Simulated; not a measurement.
# Optical response of a layer of ZrSeS (model structure)

A sheet has no bulk dielectric constant, so the results for ZrSeS (model structure) are given per area. The structure is a model built here, which may or may not match a known phase.

Program: an electronic-structure code. Level of theory: DFT, PBE, plane-wave PAW, default files, scalar-relativistic, independent-particle optical response without local fields. Results are calculated unless marked as measured.

## Step 1: Set-up

The cell holds 3 atoms: 1 Zr, 1 Se and 1 S. Cell: a = 3.611 Å, b = 3.611 Å, c = 29.845 Å, α = 90.0°, β = 90.0°, γ = 120.0°. All Ti replaced by Zr in a single layer of TiSeS. Vacuum lies along c. The height across the vacuum is the one that the program set for its solve, not the one typed.

## Step 2: Relaxation

Spectra hang on bond lengths, so the cell is first brought to its minimum.

This step: DFT, PBE, plane-wave PAW, default files, scalar-relativistic, relaxation.

input.yaml

```yaml
crystal:
  lattice:
    - [3.61058387, 0.0, 0.0]
    - [-1.80529194, 3.12685736, 0.0]
    - [0.0, 0.0, 18.92030911]
  atoms:
    - { symbol: Zr, position: [0.0, 0.0, 0.49288607] }
    - { symbol: Se, position: [0.66666667, 0.33333333, 0.57988003] }
    - { symbol: S, position: [0.33333333, 0.66666667, 0.42011997] }
  periodic: [true, true, false]
kpoints:
  mp_grid: { grid: [9, 9, 1] }
scf:
  occupations: { method: fermi_dirac, width: 0.05 }
hamiltonian:
  xc: pbe
  pseudopotentials: { kind: paw }
output:
  forces: true
  stress: true
relax:
  f_tol: 0.02
  max_steps: 50
  cell: {}
```

Launch:

```
dft run input.yaml --threads 4 --pin off --max-ram 8192MiB --backend cpu --events-out ev --progress --plain --runs-dir out
```

Numbers of over 12 decimals in the logs are rounded to 6 here.

What it wrote:

```text
Warning: crystal.periodic: the lattice vector that does not repeat stood 0.000° off the slab's normal, 18.920 Å along it as the deck builds it. The run solves the slab on a vector along the normal, 29.845 Å long, with every atom where it was (on the deck's vector they left 15.90 Å outside them, and the widest stretch free of ions among them is 1.65 Å). A fractional position that the run reports is one of the run's ce [...]
crystal.periodic: the lattice vector that does not repeat stood 0.000° off the slab's normal, 18.920 Å along it as the deck builds it. The run solves the slab on a vector along the normal, 29.845 Å long, with every atom where it was (on the deck's vector they left 15.90 Å outside them, and the widest stretch free of ions among them is 1.65 Å). A fractional position that the run reports is one of the run's cell, which [...]
Engine: dft, x86_64-unknown-linux-gnu
Pseudopotentials: kind: paw
Pseudopotential: Zr, paw, valence charge 12, recommended cutoff 420 eV (normal), Zr.paw
Pseudopotential: Se, paw, valence charge 16, recommended cutoff 420 eV (normal), Se.paw
Pseudopotential: S, paw, valence charge 6, recommended cutoff 420 eV (normal), S.paw
Functional definition: PBE
  parameter kappa = 0.804
  parameter beta = 0.066725
  exchange = pbe_x(kappa = kappa, mu = beta*pi^2/3)
  correlation = pbe_c(beta = beta)
Crystal: 3 atoms, lattice volume = 336.948 Å³
Basis set: ecut = 420 eV, 6519 PW (Γ), exchange–correlation on 50×50×400 points (8 copies of the dense FFT grid, shifted against one another)
Bands: 21, of which v1, the nominal top of the filled ones, is band 17 counted from 1 (16 counted from 0)
Symmetry: 6 space group operations
Space group: P3m1 (ITA 156), of the structure as read, at distance tolerance 7.0e-5 Å
k-points: 12 of 81 (time reversal used)
Non-local potential: Zr, projectors of the file, l = 0: 3, l = 1: 2, l = 2: 2, l = 3: 2
Non-local potential: Se, projectors of the file, l = 0: 2, l = 1: 2, l = 2: 3, l = 3: 1
Non-local potential: S, projectors of the file, l = 0: 2, l = 1: 2, l = 2: 2
PAW form: soft (Blöchl's): semilocal exchange-correlation on the pseudo side does not see the compensation charge
PAW one-centre angular grid: Zr, 590 points (default); XC on 64 Gauss nodes
PAW one-centre angular grid: Se, 590 points (default); XC on 64 Gauss nodes
PAW one-centre angular grid: S, 110 points (default); XC on 64 Gauss nodes
Initial density: superposition of atomic densities (neutral atoms: chi_scale 0, normalization atom), corrected by the library's trained network
Initial wavefunctions: pseudopotential atomic-orbital guess
Functional: x = pbe(κ = 0.804, μ = 0.219515), c = pbe(β = 0.066725)
SCF iter   1: F=—  HF=-10559.232228 eV  |F-HF|=—  |Δ(HF+E_count)|=         —  Δρ=1.08e-3  dr2=3.28e-2  ethr=1.77e-3  ⟨swp⟩=12.1  Hψ=1851  notcnv=0
preconditioner: auto → none  [insulator: Δε(μ)=0.486 eV  Ē_g=7.878 eV  σ=0.050 eV  W_gap=0.98  n_scr=16 (ndim 8)  ℏωp=8.1 eV  f_vac=0.773  D(μ)=0.03/eV (n_scr^D=0)  ε∞_Penn≈2.1]
SCF iter   2: F=—  HF=-10559.275900 eV  |F-HF|=—  |Δ(HF+E_count)|=   4.37e-2  Δρ=3.32e-3  dr2=4.86e-1  ethr=9.66e-5  ⟨swp⟩=4.3  Hψ=681  notcnv=0
preconditioner: auto → LDOS  [insulator: Δε(μ)=0.306 eV  Ē_g=7.869 eV  σ=0.050 eV  W_gap=0.90  n_scr=16 (ndim 8)  ℏωp=8.1 eV  f_vac=0.773  D(μ)=0.15/eV (n_scr^D=2)  ε∞_Penn≈2.1  β→1.0]
SCF iter   3: F=—  HF=-10559.230072 eV  |F-HF|=—  |Δ(HF+E_count)|=   4.58e-2  Δρ=5.50e-4  dr2=2.42e-3  ethr=9.66e-5  ⟨swp⟩=4.7  Hψ=558  notcnv=0
SCF iter   4: F=—  HF=-10559.229542 eV  |F-HF|=—  |Δ(HF+E_count)|=   5.30e-4  Δρ=1.39e-4  dr2=2.08e-4  ethr=7.13e-6  ⟨swp⟩=2.8  Hψ=503  notcnv=0
SCF iter   5: F=—  HF=-10559.229599 eV  |F-HF|=—  |Δ(HF+E_count)|=   5.66e-5  Δρ=7.84e-5  dr2=9.19e-5  ethr=6.11e-7  ⟨swp⟩=2.9  Hψ=472  notcnv=0
SCF iter   6: F=—  HF=-10559.229554 eV  |F-HF|=—  |Δ(HF+E_count)|=   4.48e-5  Δρ=2.61e-5  dr2=6.79e-6  ethr=2.70e-7  ⟨swp⟩=2.5  Hψ=344  notcnv=0
SCF iter   7: F=—  HF=-10559.229554 eV  |F-HF|=—  |Δ(HF+E_count)|=   3.51e-7  Δρ=9.05e-6  dr2=1.03e-6  ethr=2.00e-8  ⟨swp⟩=3.7  Hψ=500  notcnv=0
SCF iter   8: F=-10559.229554 eV  HF=-10559.229554 eV  |F-HF|=4.97e-8  |Δ(HF+E_count)|=   6.59e-8  Δρ=2.10e-6  dr2=6.84e-8  ethr=2.94e-10  ⟨swp⟩=5.8  Hψ=1315  notcnv=0
SCF 1 converged in 8 iterations: F = -10559.229554 eV  dr2 = 6.84e-8
  greatest PAW one-centre occupation: 1.000 electrons in one spin orbital (limit 2), on the Se atom at site 1 (counted from 0), in its partial waves of l = 2
relax step   1: F+E_penalty+E_count = -10559.22955417 eV  Δ(F+E_penalty+E_count) = +0.000e0 eV  max|allowed force component| = 8.399e-1 eV/Å  Δτ_max = 0.0000 Å  P = +5.168 N/m  Ω = 336.948 Å³  fix = [c, alpha, beta]  reactions: c +0.000 N/m  (8 SCF iters, dr2 threshold 1.00e-7 eV, accepted)
Crystal: 3 atoms, lattice volume = 359.487 Å³
Basis set: ecut = 420 eV, 7083 PW (Γ), exchange–correlation on 50×50×400 points (8 copies of the dense FFT grid, shifted against one another)
Initial density: handed on by an earlier stage of this run
Initial wavefunctions: those handed on with the density
iter 1 solved again at ethr=8.32e-4 eV; its pass at ethr=3.10e-3 eV (dr2=2.83e-1 eV) is discarded
SCF iter   1: F=—  HF=-10559.357755 eV  |F-HF|=—  |Δ(HF+E_count)|=         —  Δρ=3.86e-3  dr2=2.87e-1  ethr=8.32e-4  ⟨swp⟩=2.0  Hψ=1918  notcnv=0
preconditioner: auto → none  [insulator: Δε(μ)=0.633 eV  Ē_g=7.527 eV  σ=0.050 eV  W_gap=1.00  n_scr=16 (ndim 8)  ℏωp=7.8 eV  f_vac=0.770  D(μ)=0.01/eV (n_scr^D=0)  ε∞_Penn≈2.1]
SCF iter   2: F=—  HF=-10559.482632 eV  |F-HF|=—  |Δ(HF+E_count)|=   1.25e-1  Δρ=8.33e-3  dr2=1.49e0  ethr=8.32e-4  ⟨swp⟩=4.6  Hψ=597  notcnv=0  recentre
preconditioner: auto → LDOS  [metal: Δε(μ)=0.104 eV  Ē_g=7.110 eV  σ=0.050 eV  W_gap=0.42  n_scr=16 (ndim 8)  ℏωp=7.8 eV  f_vac=0.769  D(μ)=0.62/eV (n_scr^D=4)  β→1.0]
SCF iter   3: F=—  HF=-10559.311870 eV  |F-HF|=—  |Δ(HF+E_count)|=   1.71e-1  Δρ=1.20e-3  dr2=2.41e-2  ethr=8.32e-4  ⟨swp⟩=4.1  Hψ=571  notcnv=0
SCF iter   4: F=—  HF=-10559.307943 eV  |F-HF|=—  |Δ(HF+E_count)|=   3.93e-3  Δρ=2.37e-4  dr2=1.79e-4  ethr=7.08e-5  ⟨swp⟩=2.7  Hψ=426  notcnv=0
SCF iter   5: F=—  HF=-10559.307991 eV  |F-HF|=—  |Δ(HF+E_count)|=   4.80e-5  Δρ=8.76e-5  dr2=4.95e-5  ethr=5.27e-7  ⟨swp⟩=3.7  Hψ=635  notcnv=0
SCF iter   6: F=—  HF=-10559.307982 eV  |F-HF|=—  |Δ(HF+E_count)|=   9.27e-6  Δρ=2.76e-5  dr2=1.26e-5  ethr=1.46e-7  ⟨swp⟩=3.1  Hψ=437  notcnv=0
SCF iter   7: F=—  HF=-10559.307982 eV  |F-HF|=—  |Δ(HF+E_count)|=   2.14e-7  Δρ=1.24e-5  dr2=3.07e-6  ethr=3.72e-8  ⟨swp⟩=3.0  Hψ=407  notcnv=0
SCF iter   8: F=-10559.307982 eV  HF=-10559.307982 eV  |F-HF|=1.85e-8  |Δ(HF+E_count)|=   3.28e-7  Δρ=3.27e-6  dr2=5.15e-8  ethr=8.82e-10  ⟨swp⟩=5.4  Hψ=1314  notcnv=0
SCF 2 converged in 8 iterations: F = -10559.307982 eV  dr2 = 5.15e-8
relax step   2: F+E_penalty+E_count = -10559.30798192 eV  Δ(F+E_penalty+E_count) = -7.843e-2 eV  max|allowed force component| = 8.705e-1 eV/Å  Δτ_max = 0.0793 Å  P = -1.041 N/m  Ω = 359.487 Å³  energy of the carried Pulay correction = -5.301e-4 eV  fix = [c, alpha, beta]  reactions: c -0.000 N/m  (8 SCF iters, dr2 threshold 3.00e-7 eV, accepted)
Crystal: 3 atoms, lattice volume = 366.429 Å³
Basis set: ecut = 420 eV, 7167 PW (Γ), exchange–correlation on 50×50×400 points (8 copies of the dense FFT grid, shifted against one another)
iter 1 solved again at ethr=6.31e-5 eV; its pass at ethr=3.10e-3 eV (dr2=2.15e-2 eV) is discarded
SCF iter   1: F=—  HF=-10559.359940 eV  |F-HF|=—  |Δ(HF+E_count)|=         —  Δρ=1.74e-3  dr2=2.55e-2  ethr=6.31e-5  ⟨swp⟩=2.6  Hψ=2002  notcnv=0
preconditioner: auto → none  [insulator: Δε(μ)=0.791 eV  Ē_g=7.444 eV  σ=0.050 eV  W_gap=1.00  n_scr=16 (ndim 8)  ℏωp=7.8 eV  f_vac=0.776  D(μ)=0.00/eV (n_scr^D=0)  ε∞_Penn≈2.1]
SCF iter   2: F=—  HF=-10559.364674 eV  |F-HF|=—  |Δ(HF+E_count)|=   4.73e-3  Δρ=1.82e-3  dr2=6.52e-2  ethr=6.31e-5  ⟨swp⟩=3.4  Hψ=475  notcnv=0  recentre
SCF iter   3: F=—  HF=-10559.356714 eV  |F-HF|=—  |Δ(HF+E_count)|=   7.96e-3  Δρ=9.41e-4  dr2=1.27e-2  ethr=6.31e-5  ⟨swp⟩=3.0  Hψ=451  notcnv=0
SCF iter   4: F=—  HF=-10559.355466 eV  |F-HF|=—  |Δ(HF+E_count)|=   1.25e-3  Δρ=5.71e-4  dr2=2.33e-3  ethr=3.73e-5  ⟨swp⟩=2.2  Hψ=367  notcnv=0
SCF iter   5: F=—  HF=-10559.355240 eV  |F-HF|=—  |Δ(HF+E_count)|=   2.26e-4  Δρ=1.76e-4  dr2=6.84e-5  ethr=6.85e-6  ⟨swp⟩=2.2  Hψ=390  notcnv=0
SCF iter   6: F=—  HF=-10559.355199 eV  |F-HF|=—  |Δ(HF+E_count)|=   4.15e-5  Δρ=4.08e-5  dr2=4.20e-6  ethr=2.01e-7  ⟨swp⟩=3.2  Hψ=528  notcnv=0
SCF iter   7: F=-10559.355198 eV  HF=-10559.355198 eV  |F-HF|=2.27e-8  |Δ(HF+E_count)|=   1.74e-8  Δρ=1.01e-5  dr2=2.06e-7  ethr=8.82e-10  ⟨swp⟩=5.1  Hψ=1409  notcnv=0
SCF 3 converged in 7 iterations: F = -10559.355198 eV  dr2 = 2.06e-7
relax step   3: F+E_penalty+E_count = -10559.35519847 eV  Δ(F+E_penalty+E_count) = -4.722e-2 eV  max|allowed force component| = 8.015e-2 eV/Å  Δτ_max = 0.0945 Å  P = -0.397 N/m  Ω = 366.429 Å³  energy of the carried Pulay correction = -6.865e-4 eV  fix = [c, alpha, beta]  reactions: c -0.000 N/m  (7 SCF iters, dr2 threshold 3.00e-7 eV, accepted)
[...]
relax step   4: F+E_penalty+E_count = -10559.35810388 eV  Δ(F+E_penalty+E_count) = -2.905e-3 eV  max|allowed force component| = 2.733e-2 eV/Å  Δτ_max = 0.0152 Å  P = -0.037 N/m  Ω = 362.330 Å³  energy of the carried Pulay correction = -5.945e-4 eV  fix = [c, alpha, beta]  reactions: c -0.000 N/m  (7 SCF iters, dr2 threshold 3.00e-7 eV, accepted)
[...]
relax step   5: F+E_penalty+E_count = -10559.35817214 eV  Δ(F+E_penalty+E_count) = -6.826e-5 eV  max|allowed force component| = 4.832e-3 eV/Å  Δτ_max = 0.0023 Å  P = +0.007 N/m  Ω = 361.817 Å³  energy of the carried Pulay correction = -5.829e-4 eV  fix = [c, alpha, beta]  reactions: c +0.000 N/m  (6 SCF iters, dr2 threshold 4.67e-8 eV, accepted)
Basis set: ecut = 420 eV, 7131 PW (Γ), exchange–correlation on 54×54×400 points (8 copies of the dense FFT grid, shifted against one another)
Initial wavefunctions: pseudopotential atomic-orbital guess (no wavefunctions were taken with the density)
iter 1 solved again at ethr=1.32e-7 eV; its pass at ethr=3.10e-3 eV (dr2=4.49e-5 eV) is discarded
SCF iter   1: F=—  HF=-10559.349183 eV  |F-HF|=—  |Δ(HF+E_count)|=         —  Δρ=2.95e-4  dr2=8.49e-6  ethr=1.32e-7  ⟨swp⟩=6.0  Hψ=2844  notcnv=0
preconditioner: auto → none  [insulator: Δε(μ)=0.756 eV  Ē_g=7.510 eV  σ=0.050 eV  W_gap=1.00  n_scr=16 (ndim 8)  ℏωp=7.8 eV  f_vac=0.773  D(μ)=0.00/eV (n_scr^D=0)  ε∞_Penn≈2.1]
SCF iter   2: F=—  HF=-10559.355443 eV  |F-HF|=—  |Δ(HF+E_count)|=   6.26e-3  Δρ=1.47e-4  dr2=3.30e-6  ethr=2.50e-8  ⟨swp⟩=3.5  Hψ=446  notcnv=0
SCF iter   3: F=—  HF=-10559.358040 eV  |F-HF|=—  |Δ(HF+E_count)|=   2.60e-3  Δρ=6.30e-5  dr2=2.34e-5  ethr=9.71e-9  ⟨swp⟩=3.8  Hψ=455  notcnv=0  recentre
SCF iter   4: F=—  HF=-10559.358479 eV  |F-HF|=—  |Δ(HF+E_count)|=   4.39e-4  Δρ=3.58e-5  dr2=2.65e-6  ethr=9.71e-9  ⟨swp⟩=2.6  Hψ=354  notcnv=0
SCF iter   5: F=—  HF=-10559.358791 eV  |F-HF|=—  |Δ(HF+E_count)|=   3.12e-4  Δρ=6.49e-6  dr2=3.67e-8  ethr=7.79e-9  ⟨swp⟩=2.4  Hψ=336  notcnv=0
SCF iter   6: F=—  HF=-10559.358814 eV  |F-HF|=—  |Δ(HF+E_count)|=   2.23e-5  Δρ=1.80e-6  dr2=3.78e-8  ethr=1.08e-10  ⟨swp⟩=3.9  Hψ=508  notcnv=0
SCF iter   7: F=—  HF=-10559.358814 eV  |F-HF|=—  |Δ(HF+E_count)|=   7.17e-7  Δρ=6.56e-7  dr2=1.73e-9  ethr=1.08e-10  ⟨swp⟩=2.2  Hψ=339  notcnv=0
SCF iter   8: F=—  HF=-10559.358815 eV  |F-HF|=—  |Δ(HF+E_count)|=   2.45e-7  Δρ=1.15e-7  dr2=4.38e-11  ethr=5.07e-12  ⟨swp⟩=3.8  Hψ=537  notcnv=0
SCF iter   9: F=-10559.358815 eV  HF=-10559.358815 eV  |F-HF|=4.49e-9  |Δ(HF+E_count)|=   3.09e-8  Δρ=3.77e-8  dr2=3.86e-12  ethr=1.00e-12  ⟨swp⟩=9.6  Hψ=1516  notcnv=0
SCF 6 converged in 9 iterations: F = -10559.358815 eV  dr2 = 3.86e-12
relax step   6: F+E_penalty+E_count = -10559.35881468 eV  Δ(F+E_penalty+E_count) = -6.425e-4 eV  max|allowed force component| = 4.915e-3 eV/Å  Δτ_max = 0.0000 Å  P = +0.010 N/m  Ω = 361.817 Å³  fix = [c, alpha, beta]  reactions: c +0.000 N/m  stress off target by 9.80e-3 N/m on what of the cell is left free  SCF on the basis re-selected at this cell (its energy is not comparable with the rows above)  (9 SCF iters)
basis re-selected at this cell: Δ(F+E_penalty+E_count) = -6.425e-4 eV, ΔP = +0.003 N/m vs the last step (what re-selecting the basis moved, of the pressure what is left beyond the Pulay correction that the steps carried, after the strain that the cell walked since its last selection, with what the two solves' SCF thresholds leave and, on support functions, any second-order correction that the steps lacked; it is no measure of the basis error at this ecutwfc). The dense FFT grid was sized anew with the basis: this SCF ran on 27×27×200 points, the steps before it on 25×25×200, so part of this shift can come from that change (see relax.cell in the input reference). [rest of the remark cut]
SCF converged after 9 iterations
Free energy (F): -10559.358815 eV
Harris-Foulkes:  -10559.358815 eV  (|F-HF|=4.49e-9)
Internal energy: -10559.358775 eV  (E = F + TS)
E sigma→0 (E₀):  -10559.358795 eV
Entropy (-TS):   -0.000040 eV (-0.013 meV/atom)
Fermi energy:    -5.518600 eV
--- Per-component energies (eV) ---
  E_band       = -1004.007886
  E_kinetic    = 557.393083
  E_local      = -55272.034837  (includes V_loc(G=0)·N_el)
  E_nonlocal   = -489.749641
  E_hartree    = 27221.167892
  E_xc         = -363.556443
  E_vxc        = -377.134409  (∫ρ·V_xc dr)
  E_paw        = -5464.564174  (= ΣΔE_a)
  E_vpaw       = 135.182588  (= ΣTr[D̂ρ^β])
  E_aug_tail   = -0.000570  (compensation charges beyond the density's cutoff)
  E_ewald      = 23251.985915
  E_smearing   = -0.000040  (= −TS)
  E_closure    = 0.000000  (closes the sum)
  Σ components = -10559.358815   (vs F -10559.358815, Δ=0.00e0)
--- Forces (eV/Å), atoms counted from 1 ---
  atom   1  Zr     0.00000000     0.00000000     0.00491508
  atom   2  Se     0.00000000    -0.00000000    -0.00194178
  atom   3  S      0.00000000     0.00000000    -0.00297343
  max |Σ_I F_I| component: 1.28e-7 eV/Å
--- 2D stress c σ (N/m, compression-positive) ---
        0.009796       0.000000       0.000000
        0.000000       0.009796       0.000000
        0.000000       0.000000       0.000000
  P = ½ c Tr σ = 0.0098 N/m
--- Relaxed structure (5 steps of the walk, 5 accepted, 1 SCFs on fresh bases) ---
  F+E_penalty+E_count = -10559.35881468 eV   max|allowed force component| = 4.915e-3 eV/Å   (the final SCF, on the basis selected at the relaxed cell)
  cell:  # Å, volume = 361.8170 Å³
    - [3.741453, 2.9913847288998984e-9, 0]
    - [-1.870727, 3.240194, 0]
    - [0, 0, 29.845419]
  atoms:
    - { symbol: Zr, position: [-2.1015503545676866e-19, -1.0507751772838568e-19, 0.312660] }
    - { symbol: Se, position: [0.666667, 0.333333, 0.367571] }
    - { symbol: S, position: [0.333333, 0.666667, 0.266174] }
```

Wall time 15 s (4 threads of Intel Xeon Platinum 8259CL at 2.50GHz (Skylake/Cascade Lake), shared host); peak memory 0.69 GiB.

With the open boundary the program solves in a cell lengthened to 29.8 Å along the normal; volumes below are of that cell.

Step by step:

```
step  energy less that of the first step (eV)  largest force component (eV/Å)  volume (Å³)
   1                                   0.0000                          0.8399       336.95
   2                                  -0.0784                          0.8705       359.49
   3                                  -0.1256                          0.0802       366.43
   4                                  -0.1286                          0.0273       362.33
   5                                  -0.1286                          0.0048       361.82
  6*                                  -0.1293                          0.0049       361.82
```

Relaxation steps marked * repeat the geometry before them on a plane-wave basis chosen anew for their cell, so energy and pressure can jump there.

Forces are held to the 6 operations that the run works with; a distortion that breaks them can't arise in this run.

```
cell as run  before  after  change
      a (Å)   3.611  3.741  +3.6 %
      b (Å)   3.611  3.741  +3.6 %
```

Final coordinates:

```xyz
3
Lattice="3.7415 0.0000 0.0000 -1.8707 3.2402 0.0000 0.0000 0.0000 29.8454" Properties=species:S:1:pos:R:3
Zr    0.0000    0.0000    9.3315
Se    1.8707    1.0801   10.9703
S     0.0000    2.1601    7.9441
```

The relaxation ends with a largest force component of 0.0049 eV/Å.

(Part 1 of 2 ends here.)

[Logs are printed without paths, hosts, clocks, repeated set-up lines and the standing remarks that a program may print on its own settings, such as how far it seeks lower states.]

[Hosts, paths, dates, database ids (printed as entryN), source tags and the programs' standing remarks are cut or masked in the printed files.]
